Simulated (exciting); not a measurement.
Consider Al2O3, space group R3m.

```
Al O
1.0
     1.50084    0.86651    5.76671
    -1.50084    0.86651    5.76671
     0.00000   -1.73302    5.76671
Al O
2 3
Direct
  0.30674 0.30674 0.30674
  0.80706 0.80706 0.80706
  0.19349 0.19349 0.19349
  0.41788 0.41788 0.41788
  0.97183 0.97183 0.97183
```

Absorber: atom 1, with 3 O at 1.73 Å, 1 O at 1.92 Å and 1 O at 1.96 Å (distorted trigonal bipyramidal, site symmetry 3m). Method: exciting, all-electron LAPW+lo, LDA, exchange and screened direct term (singlet BSE), 4×4×4 shifted k points, 18 conduction bands, |G+q| up to 3 bohr⁻¹, full RPA screening with nempty = 40, Lorentzian half width 0.45 eV.

Q: What does the Al K spectrum look like, and is there a bound core exciton?

Bound core exciton? Undecided on this mesh: the first bright state (over 5 % of the brightest) lies at -0.24 eV from the Kohn–Sham onset and at -0.70 eV from the lowest bare transition of its own mesh; weaker or dark states reach down to -1.06 eV. Maxima (height): -0.1 eV (0.61), 2.5 eV (0.42), 5.1 eV (1.00) and 7.4 eV (0.39).

Energy from the Kohn–Sham onset, core level to the lowest empty state found on the meshes used; Im ε in relative units:

```tsv
E (eV)	Im ε
-3.5	0.02
-3.0	0.03
-2.5	0.03
-2.0	0.05
-1.5	0.08
-1.0	0.15
-0.5	0.39
0.0	0.59
0.5	0.32
1.0	0.24
1.5	0.27
2.0	0.35
2.5	0.42
3.0	0.38
3.5	0.42
4.0	0.51
4.5	0.68
5.0	0.97
5.5	0.76
6.0	0.51
6.5	0.42
7.0	0.37
7.5	0.38
8.0	0.36
8.5	0.31
9.0	0.22
9.5	0.16
10.0	0.14
10.5	0.14
11.0	0.11
11.5	0.09
12.0	0.08
12.5	0.07
13.0	0.07
13.5	0.07
14.0	0.08
14.5	0.09
15.0	0.11
15.5	0.17
```

Binding energies aren't converged on 64 k points, and fine structure above the first lines is partly noise of the mesh. The kernel cutoff is low for a compact core orbital, so the effect of exchange is a lower bound. The zero comes from the unshifted 4×4×4 ground-state mesh; it is exact only where the band minimum lies on that mesh. The structure is a Materials Project entry, computed there, and may be a hypothetical form.

Measured cost of the runs behind these results (exciting, LDA, LAPW, Al2O3, 5 atoms, k-mesh 4×4×4), all on 4 MPI ranks of Arm Neoverse V2, shared host:

| run | empty bands | wall time |
| --- | --- | --- |
| SCF | – | 81 s |
| core-level BSE, from stored matrix elements | 18 | 11 min |

Each time is that of one step. Some steps read the files of earlier runs, which need not all be listed here.

[Banner, clock and machine lines of the logs are left out without a mark of their own.]

[Logs are printed without paths, hosts, clocks, repeated set-up lines and the standing remarks that a program may print on its own settings, such as how far it seeks lower states.]

[Hosts, paths, dates, database ids (printed as entryN), source tags and the programs' standing remarks are cut or masked in the printed files.]
